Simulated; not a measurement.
## hypothetical EuSn2Ir2: parallel and opposed starts

A self-consistent run ends on one state, which hangs on the start. Several orders of hypothetical EuSn2Ir2 are therefore started and their energies compared.

Program: an electronic-structure code. Level of theory: PBE with U = 6 eV on Eu f; plane-wave spin-polarised DFT, collinear, default PAW files, relaxation of atoms and cell. Results are calculated unless marked as measured.

Most raw output is cut from this account.

**1. The starting structure**

It takes space group I4/mmm (No. 139, tetragonal). Conventional cell: a = 4.290 Å, b = 4.290 Å, c = 10.812 Å, α = 90.00°, β = 90.00°, γ = 90.00°. Nearest to Eu lie 8 Sn at 3.33 Å and 8 Ir at 3.45 Å. Nearest to Sn lie 4 Ir at 2.52 Å and 1 Sn at 2.74 Å and 4 Eu at 3.33 Å. Nearest to Ir lie 4 Sn at 2.52 Å and 4 Ir at 3.03 Å and 4 Eu at 3.45 Å. invented: EuGe2Ir2 (I4/mmm) with Sn for Ge. Farther neighbours are not listed.

**2. Coarse relaxation**

Cell and atoms are relaxed together, until forces and stress fall under their thresholds.

input.yaml reads:

```yaml
crystal:
  lattice:
    - [-2.14496, 2.14496, 5.405879]
    - [2.14496, -2.14496, 5.405879]
    - [2.14496, 2.14496, -5.405879]
  atoms:
    - { symbol: Eu, position: [0.0, 0.0, 0.0], spin: 7.0 }
    - { symbol: Sn, position: [0.37318592, 0.37318592, 0.0] }
    - { symbol: Sn, position: [0.62681408, 0.62681408, 0.0] }
    - { symbol: Ir, position: [0.75, 0.25, 0.5] }
    - { symbol: Ir, position: [0.25, 0.75, 0.5] }
magnetization:
  spin_polarized: true
kpoints:
  mp_grid: { grid: [8, 8, 8] }
hamiltonian:
  xc: pbe
  hubbard: { sites: [{ species: Eu, l: f, u_eff: 6.0 }] }
scf:
  occupations: { method: fermi_dirac, width: 0.15 }
  lower_state_search: "off"
relax:
  adjacent_minimum: "off"
  f_tol: 0.05
  max_steps: 40
  cell: { stress_tol: 0.5 }
```

Started as:

```sh
dft run input.yaml --threads 2 --pin off --max-ram 5120MiB --backend cpu --events-out ev --progress --plain --runs-dir out
```

Run time: 1.8 min. Hardware: 2 threads of Arm Neoverse V2, shared host; peak memory 0.99 GiB.

Step by step:

| step | energy less that of the first step (eV) | largest force component (eV/Å) | pressure (GPa) | volume (Å³) |
| --- | --- | --- | --- | --- |
| 1 | 0.0000 | 1.3941 | 19.77 | 99.49 |
| 2 | -0.7234 | 0.7904 | -0.15 | 112.63 |
| 3 | -0.7621 | 0.2760 | 0.01 | 114.49 |
| 4 | -0.7680 | 0.0400 | -0.07 | 113.99 |
| 5* | -0.7781 | 0.0339 | -0.09 | 113.99 |

Relaxation steps marked * repeat the geometry before them on a plane-wave basis chosen anew for their cell, so energy and pressure can jump there.

The run keeps the 16 symmetry operations that it works with, so distortions that break them were not tested.

| conventional cell, symmetrised | before | after | change |
| --- | --- | --- | --- |
| a (Å) | 4.290 | 4.440 | +3.5 % |
| b (Å) | 4.290 | 4.440 | +3.5 % |
| c (Å) | 10.812 | 11.567 | +7.0 % |
| volume (Å³/atom) | 19.90 | 22.80 | +14.6 % |

The atoms that moved most (Å, as changes of fractional coordinates times the final cell):

| atom | dx | dy | dz | length |
| --- | --- | --- | --- | --- |
| Sn2 | 0.000 | 0.000 | -0.014 | 0.014 |
| Sn3 | 0.000 | 0.000 | 0.014 | 0.014 |

Final coordinates:

```cif
data_structure
_symmetry_space_group_name_H-M 'P 1'
_symmetry_Int_Tables_number 1
_cell_length_a 6.5804
_cell_length_b 6.5804
_cell_length_c 6.5804
_cell_angle_alpha 140.571
_cell_angle_beta 140.571
_cell_angle_gamma 56.987
_cell_volume 113.99
loop_
_atom_site_label
_atom_site_type_symbol
_atom_site_fract_x
_atom_site_fract_y
_atom_site_fract_z
_atom_site_occupancy
Eu1 Eu 0.00000 0.00000 0.00000 1
Sn2 Sn 0.37202 0.37202 0.00000 1
Sn3 Sn 0.62798 0.62798 0.00000 1
Ir4 Ir 0.75000 0.25000 0.50000 1
Ir5 Ir 0.25000 0.75000 0.50000 1
```

The relaxation ends with a largest force component of 0.034 eV/Å and a pressure of -0.09 GPa.

**3. Relaxation**

This relaxation starts from the cell in which the run before ended, with a plane-wave basis chosen for that cell.

input.yaml, the sections that differ from step 2:

```yaml
crystal:
  lattice:
    - [-2.21976892, 2.21976892, 5.78333845]
    - [2.21976892, -2.21976892, 5.78333845]
    - [2.21976892, 2.21976892, -5.78333845]
  atoms:
    - { symbol: Eu, position: [0.0, 0.0, 0.0], spin: 7.0 }
    - { symbol: Sn, position: [0.37201573, 0.37201573, 0.0] }
    - { symbol: Sn, position: [0.62798427, 0.62798427, 0.0] }
    - { symbol: Ir, position: [0.75, 0.25, 0.5] }
    - { symbol: Ir, position: [0.25, 0.75, 0.5] }
kpoints:
  mp_grid: { grid: [12, 12, 12] }
relax:
  adjacent_minimum: "off"
  f_tol: 0.01
  max_steps: 60
  cell: {}
# magnetization, hamiltonian, scf: as in step 2
```

Run time: 4 min. Hardware: 2 threads; peak memory 1.9 GiB; 7.8 min of CPU time.

Step by step:

| step | energy less that of the first step (eV) | largest force component (eV/Å) | pressure (GPa) | volume (Å³) |
| --- | --- | --- | --- | --- |
| 1 | 0.0000 | 0.0351 | -0.09 | 113.99 |
| 2 | -0.0003 | 0.0606 | 0.06 | 113.57 |
| 3 | -0.0005 | 0.0020 | 0.02 | 113.76 |
| 4* | -0.0004 | 0.0021 | 0.02 | 113.76 |

Relaxation steps marked * repeat the geometry before them on a plane-wave basis chosen anew for their cell, so energy and pressure can jump there.

Forces are held to the 16 operations that the run works with; a distortion that breaks them can't arise in this run.

| conventional cell, symmetrised | before | after | change |
| --- | --- | --- | --- |
| a (Å) | 4.440 | 4.432 | -0.2 % |
| b (Å) | 4.440 | 4.432 | -0.2 % |
| c (Å) | 11.567 | 11.583 | +0.1 % |
| volume (Å³/atom) | 22.80 | 22.75 | -0.2 % |

Final coordinates:

```xyz
5
Lattice="-2.2160 2.2160 5.7915 2.2160 -2.2160 5.7915 2.2160 2.2160 -5.7915" Properties=species:S:1:pos:R:3 pbc="T T T"
Eu    0.0000    0.0000    0.0000
Sn    0.0000    0.0000    4.3128
Sn    0.0000    0.0000    7.2702
Ir    0.0000    2.2160    2.8957
Ir    2.2160    0.0000    2.8957
```

**4. Run 1 (ferro +)**

The first start has every moment pointing the same way.

input.yaml, the sections that differ from step 3:

```yaml
crystal:
  lattice:
    - [-2.21604057, 2.21604057, 5.79147276]
    - [2.21604057, -2.21604057, 5.79147276]
    - [2.21604057, 2.21604057, -5.79147276]
  atoms:
    - { symbol: Eu, position: [0.0, 0.0, 0.0], spin: 7.0 }
    - { symbol: Sn, position: [0.37233904, 0.37233904, 0.0] }
    - { symbol: Sn, position: [0.62766096, 0.62766096, 0.0] }
    - { symbol: Ir, position: [0.75, 0.25, 0.5] }
    - { symbol: Ir, position: [0.25, 0.75, 0.5] }
checkpoint:
  write: ground.run
  compress: false
  write_wavefunctions: false
  write_every: 100000
# magnetization, kpoints, hamiltonian, scf: as in step 3
# relax: removed
```

The job ended after 1.7 min (2 threads; peak memory 1.7 GiB; 3.3 min of CPU time).

Site moment by atom:

| atom | site moment (μB) |
| --- | --- |
| Eu1 | 6.96 |
| Sn2 | -0.01 |
| Sn3 | -0.01 |
| Ir4 | -0.01 |
| Ir5 | -0.01 |

The run ends ferromagnetic, with moments up to 6.96 μB.

**5. Start 2: antiferro q=(0,1/2,0) +−**

Wavevectors q are in fractions of the reciprocal vectors of the first cell as typed.

Opposed moments come next; the k mesh has the same density, so that energies compare.

The cell is doubled to 10 atoms to hold this order.

input.yaml, the sections that differ from step 4:

```yaml
crystal:
  lattice:
    - [-2.21604057, 2.21604057, 5.79147276]
    - [4.43208114, -4.43208114, 11.58294552]
    - [2.21604057, 2.21604057, -5.79147276]
  atoms:
    - { symbol: Eu, position: [0.0, 0.0, 0.0], spin: 7.0 }
    - { symbol: Eu, position: [0.0, 0.5, 0.0], spin: -7.0 }
    - { symbol: Sn, position: [0.37233904, 0.18616952, 0.0] }
    - { symbol: Sn, position: [0.37233904, 0.68616952, 0.0] }
    - { symbol: Sn, position: [0.62766096, 0.31383048, 0.0] }
    - { symbol: Sn, position: [0.62766096, 0.81383048, 0.0] }
    - { symbol: Ir, position: [0.75, 0.125, 0.5] }
    - { symbol: Ir, position: [0.75, 0.625, 0.5] }
    - { symbol: Ir, position: [0.25, 0.375, 0.5] }
    - { symbol: Ir, position: [0.25, 0.875, 0.5] }
kpoints:
  mp_grid: { grid: [12, 6, 12] }
# magnetization, hamiltonian, scf, checkpoint: as in step 4
```

Run time: 0.8 s. Hardware: 2 threads; peak memory 0.27 GiB.

The run ended with an error.

The program's message: “Error: memory limit exceeded: the `cold-start seed` phase of `preliminary scf` needs 5.57 GiB against the run's memory maximum of 5.00 GiB; largest carriers: wavefunctions 3.34 GiB, hubbard atomic tab …”

The program's reason: memory limit exceeded: the `cold-start seed` phase of `preliminary scf` needs 5.57 GiB against the run's memory maximum of 5.00 GiB.

**6. Order 3, typed as antiferro q=(0,0,1/2) +−**

A self-consistent run from these starting moments shows which magnetic state they lead to.

This order needs a doubled cell of 10 atoms.

input.yaml, the sections that differ from step 5:

```yaml
crystal:
  lattice:
    - [-2.21604057, 2.21604057, 5.79147276]
    - [2.21604057, -2.21604057, 5.79147276]
    - [4.43208114, 4.43208114, -11.58294552]
  atoms:
    - { symbol: Eu, position: [0.0, 0.0, 0.0], spin: 7.0 }
    - { symbol: Eu, position: [0.0, 0.0, 0.5], spin: -7.0 }
    - { symbol: Sn, position: [0.37233904, 0.37233904, 0.0] }
    - { symbol: Sn, position: [0.37233904, 0.37233904, 0.5] }
    - { symbol: Sn, position: [0.62766096, 0.62766096, 0.0] }
    - { symbol: Sn, position: [0.62766096, 0.62766096, 0.5] }
    - { symbol: Ir, position: [0.75, 0.25, 0.25] }
    - { symbol: Ir, position: [0.75, 0.25, 0.75] }
    - { symbol: Ir, position: [0.25, 0.75, 0.25] }
    - { symbol: Ir, position: [0.25, 0.75, 0.75] }
kpoints:
  mp_grid: { grid: [12, 12, 6] }
# magnetization, hamiltonian, scf, checkpoint: as in step 5
```

It took 4 min on 2 threads; peak memory 4.4 GiB.

Site moment by atom:

| atom | site moment (μB) |
| --- | --- |
| Eu1 | 6.96 |
| Eu2 | -6.96 |
| Sn3 | 0.00 |
| Sn4 | 0.00 |
| Sn5 | 0.00 |
| Sn6 | 0.00 |
| Ir7 | 0.00 |
| Ir8 | 0.00 |
| Ir9 | 0.00 |
| Ir10 | 0.00 |

The run ends antiferromagnetic, with moments up to 6.96 μB, 0.382 meV an atom above the first run in free energy.

**7. Energies of the orders**

Lowest of the starts tried; no proof of the ground state. Ranking, by row:

| typed order | final state | order kept | energy over the lowest (meV an atom) | energy (meV a magnetic atom) | largest moment (μB) | net moment (μB a cell) | atoms |
| --- | --- | --- | --- | --- | --- | --- | --- |
| ferro + | ferromagnetic | yes | 0 | 0 | 6.965 | 7.109 | 5 |
| antiferro q=(0,0,1/2) +- | antiferromagnetic | yes | 0.382 | 1.908 | 6.958 | 0 | 10 |

**8. Results**

```
lowest state found                : ferromagnetic (typed ferro +)
largest site moment in that state : 6.96 μB
net moment a cell in that state   : 7.11 μB
next state                        : antiferromagnetic, 1.91 meV a magnetic atom higher
```

**Reading.** Of the runs that finished, the ferromagnetic state from the start «ferro +» lies lowest, with moments up to 6.96 μB, 1.9 meV a magnetic atom below the next, an antiferromagnetic state. The two lowest states lie so close that the mesh, the functional or spin–orbit coupling could swap them. The moments on Eu change by no more than 1 % between the orders, so they keep their size. Not in the ranking, since the run did not finish: «antiferro q=(0,1/2,0) +−». Over both relaxations the volume changed by +14.4 %. The shortest Eu–Eu distance went from 4.29 to 4.43 Å.

What this leaves open: Only free energies at a smearing of 0.15 eV are compared; with states at the Fermi level the differences shift at zero width. Only the starts of this study were tried; further patterns, canted and longer-period orders are not in the ranking. The program's own search for lower states was off in the run that this rests on. The 4f shell is half filled, so it carries no orbital moment to first order.

[Logs and program files are shortened in this print: banners, set-up blocks, solver, clock and traceback lines can be left out without a mark of their own.]

[Logs are printed without paths, hosts, clocks, repeated set-up lines and the standing remarks that a program may print on its own settings, such as how far it seeks lower states.]

[Hosts, paths, dates, database ids (printed as entryN), source tags and the programs' standing remarks are cut or masked in the printed files.]

[Where a cell is said to come from a database of computed structures, the database is the Materials Project.]
